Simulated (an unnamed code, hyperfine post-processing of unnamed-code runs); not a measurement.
# 25Mg NMR of paramagnetic MgV2O5, part 2 of 2

Wanted: contact shifts and dipolar anisotropies of 25Mg and 17O in paramagnetic MgV2O5 at 340 K.

DFT, PBEsol+U, plane-wave PAW, default files, collinear spin, scalar-relativistic.

So far. Step 2 (The ferromagnetic state): Spin density in the bc plane of the conventional cell at fractional x = 0.500, with atoms of V and Mg and O within 0.2 Å of it.

## (3) One ion reversed at a time

Above the ordering point the moments are not free: their couplings set the Weiss constant, which scales every shift. Reversing one ion measures these couplings, and shows at once how much of each shift that ion sends.

The input, input.yaml:

```yaml
crystal:
  lattice:
    - [1.862401, -5.097647, 0.0]
    - [1.862401, 5.097647, 0.0]
    - [0.0, 0.0, 11.210488]
  atoms:
    - { symbol: V, position: [0.7961787147, 0.2038212853, 0.9021492346], spin: -0.7 }
    - { symbol: V, position: [0.2038212853, 0.7961787147, 0.0978507654], spin: 0.7 }
    - { symbol: V, position: [0.2038212853, 0.7961787147, 0.4021492346], spin: 0.7 }
    - { symbol: V, position: [0.7961787147, 0.2038212853, 0.5978507654], spin: 0.7 }
    - { symbol: Mg, position: [0.8940136859, 0.1059863141, 0.25] }
    - { symbol: Mg, position: [0.1059863141, 0.8940136859, 0.75] }
    - { symbol: O, position: [0.047721096, 0.952278904, 0.1293147559] }
    - { symbol: O, position: [0.952278904, 0.047721096, 0.8706852441] }
    - { symbol: O, position: [0.047721096, 0.952278904, 0.3706852441] }
    - { symbol: O, position: [0.952278904, 0.047721096, 0.6293147559] }
    - { symbol: O, position: [0.7655978864, 0.2344021136, 0.424052647] }
    - { symbol: O, position: [0.2344021136, 0.7655978864, 0.575947353] }
    - { symbol: O, position: [0.2344021136, 0.7655978864, 0.924052647] }
    - { symbol: O, position: [0.7655978864, 0.2344021136, 0.075947353] }
    - { symbol: O, position: [0.6945468576, 0.3054531424, 0.75] }
    - { symbol: O, position: [0.3054531424, 0.6945468576, 0.25] }
magnetization:
  spin_polarized: true
kpoints:
  mp_grid: { grid: [6, 6, 2] }
scf:
  lower_state_search: "off"
  occupations: { method: fermi_dirac, width: 0.02 }
hamiltonian:
  xc: pbesol
  hubbard: [{ species: V, l: d, u_eff: 3.25 }]
output:
  efg:
    contact_densities: true
    quadrupole_moments_barn: { V: -0.052, Mg: 0.1994, O: -0.02558 }
  forces: false
```

On the command line:

```bash
$ dft run input.yaml --threads 4 --pin off --max-ram 8192MiB --backend cpu --events-out ev --progress --plain --runs-dir out
```

The program printed:

```text
[a pick of lines, long numbers rounded; other set-up, energy and force rows are left out]
[...]
atom   1  V  V_zz =    +7.032875   η = 0.1499   by run symmetry: allowed   C_q = -8.8428 MHz
[...]
atom   2  V  V_zz =    +7.029087   η = 0.1512   by run symmetry: allowed   C_q = -8.8381 MHz
[...]
atom   3  V  V_zz =    +7.004658   η = 0.1639   by run symmetry: allowed   C_q = -8.8073 MHz
[...]
atom   4  V  V_zz =    +7.005184   η = 0.1631   by run symmetry: allowed   C_q = -8.8080 MHz
[...]
atom   5  Mg V_zz =    +0.764037   η = 0.7994   by run symmetry: allowed   C_q = +3.6838 MHz
[...]
atom   6  Mg V_zz =    +0.756805   η = 0.7854   by run symmetry: allowed   C_q = +3.6489 MHz
[...]
atom   7  O  V_zz =    -1.063550   η = 0.7128   by run symmetry: allowed   C_q = +0.6578 MHz
[...]
atom   8  O  V_zz =    -1.052321   η = 0.7211   by run symmetry: allowed   C_q = +0.6509 MHz
[...]
atom   9  O  V_zz =    -1.080863   η = 0.6876   by run symmetry: allowed   C_q = +0.6685 MHz
[...]
atom  10  O  V_zz =    -1.070813   η = 0.6934   by run symmetry: allowed   C_q = +0.6623 MHz
[...]
atom  11  O  V_zz =    -2.906678   η = 0.7882   by run symmetry: allowed   C_q = +1.7978 MHz
[...]
atom  12  O  V_zz =    -2.913151   η = 0.7901   by run symmetry: allowed   C_q = +1.8018 MHz
[...]
atom  13  O  V_zz =    -2.889145   η = 0.7905   by run symmetry: allowed   C_q = +1.7870 MHz
[...]
atom  14  O  V_zz =    -2.886014   η = 0.7904   by run symmetry: allowed   C_q = +1.7851 MHz
[...]
atom  15  O  V_zz =    -4.116792   η = 0.5233   by run symmetry: allowed   C_q = +2.5463 MHz
[...]
atom  16  O  V_zz =    -4.213936   η = 0.5080   by run symmetry: allowed   C_q = +2.6064 MHz
[...]
Occupation matrices written to <dir>
```

The job ended after 49 s (4 threads of Arm Neoverse V2, shared host; peak memory 1.2 GiB).

The parallel state has -20976.3853 eV at zero smearing. Each flip reverses one ion with all its periodic images. It gives an energy and, by half the change of the contact field, the share of that set of ions in each shift at 340 K (ppm; atoms of one site can get unlike shares):

```
atom reversed  energy (eV)  change (meV)         Mg                       O(1)                       O(2)         O(3)
           V1  -20976.3780           7.3  13 / 1430  -1490 / -110 / -40 / -2.9  -1870 / -609 / -0.1 / 114  -568 / -0.7
```

In mean-field theory Θ = ΔE (S + 1) / (6 S k_B): Θ = 42 K. Couplings between an ion and its own images are missing, but in this cell they lie beyond the nearest magnetic neighbours. Θ = 0 is used for the shifts.

## (4) Cost against result

Spin transfer to the ligands hangs on how far the functional delocalises the open shell, so other levels show how much the fields depend on it.

Contact fields (T) with all moments parallel; times on 4 threads of Arm Neoverse V2, shared host.

```
              level  moment (μB)  time    Mg    O(1)    O(2)    O(3)
PBEsol +U V 3.25 eV         4.00  32 s  1.46  -0.831   -1.20  -0.573
             PBEsol         4.00  21 s  1.88  -0.512  -0.807  -0.321
   PBEsol +U V 2 eV         4.00  29 s  1.62  -0.720   -1.04  -0.465
```

## (5) From fields to shifts

The shift is δ = B · g μB (S + 1) / (3 k_B (T − Θ)) with g = 2; at 340 K and Θ = 0 K one tesla gives 1976 ppm. The anisotropy is a sum over point dipoles on the V ions, scaled alike; on atoms bound to V, spin in their own p shell adds an anisotropy that this leaves out.

```
site  nucleus  δ_iso (ppm)  with the calculated Θ  reduced anisotropy (ppm)  asymmetry
  Mg     25Mg         2880                   3290                       -82       0.54
O(1)      17O        -1640                  -1880                       857       0.07
O(2)      17O        -2360                  -2700                      -619       0.76
O(3)      17O        -1130                  -1290                       573       0.45
```

The reduced anisotropy is δ_zz − δ_iso, with zz the principal value farthest from δ_iso. The Weiss constant adds its own doubt: exchange couplings from semilocal functionals with a U can miss even their sign, and a Θ lower by 100 K would lower every shift by 23 %.

17O MAS at 4.7 T (27.1 MHz), 20 kHz, 340 K; contact and dipolar shift alone, no orbital or quadrupolar part; lines under 1.5 % of the strongest are left out. NMR lines, with heights relative to the strongest:

```
position (ppm)        label  intensity
       -3101.4      O(2) -1        5.6
       -2379.4      O(1) -1         10
       -2364.5  O(2) centre        100
       -1868.4      O(3) -1        2.5
       -1642.5  O(1) centre         93
       -1627.5      O(2) +1        6.1
       -1131.5  O(3) centre         51
        -905.5      O(1) +1        7.4
        -394.5      O(3) +1        2.1
        -168.6      O(1) +2        2.1
```

## (6) Results

```
spin of V                                    : 0.50
Weiss constant, mean field (rough, not used) : 42 K
25Mg contact shift at 340 K, Θ = 0 K         : 2880 ppm
17O contact shift at 340 K, Θ = 0 K          : -1640, -2360, -1130 ppm
```

In words: At 340 K the V moments shift 25Mg on Mg by 2880 ppm, 17O on O(1) by -1640 ppm, 17O on O(2) by -2360 ppm and 17O on O(3) by -1130 ppm, scaled with a pure Curie law. No measured Weiss constant is at hand, and the one from single flips is too rough to scale with, so the shifts are given for a pure Curie law; each 30 K of Θ would move them by about 9 %. The calculated Θ of 42 K would multiply them by 1.14. Over the levels shown that keep the moment, the field at Mg runs from 1.46 T (PBEsol +U V 3.25 eV) to 1.88 T (PBEsol). 2 further runs of this session (trial settings, or flips that did not finish) are not shown. All this holds only well above the ordering temperature and the strongest exchange, neither of which is computed. The orbital (chemical) shift and the pseudocontact shift from g anisotropy are not included. The moment is taken as spin only; V in this state can carry an orbital part, which tends to lower the real effective moment. For anions bound to the magnetic ion the point-dipole anisotropy lacks the spin in their own p orbitals, and their lines are broad and relax fast. On O(1) total and valence fields differ by over a quarter of the total (by up to 1.6 times the total); that core part hangs on the functional and on the program's treatment of the cores, and where it exceeds the total neither size nor sign of the shift is settled. The dipole sum is for a spherical crystallite; bulk susceptibility, which broadens real lines, and quadrupolar couplings are left out.

[Logs are printed without paths, hosts, clocks, repeated set-up lines and the standing remarks that a program may print on its own settings, such as how far it seeks lower states.]

[Hosts, paths, dates, database ids (printed as entryN), source tags and the programs' standing remarks are cut or masked in the printed files.]
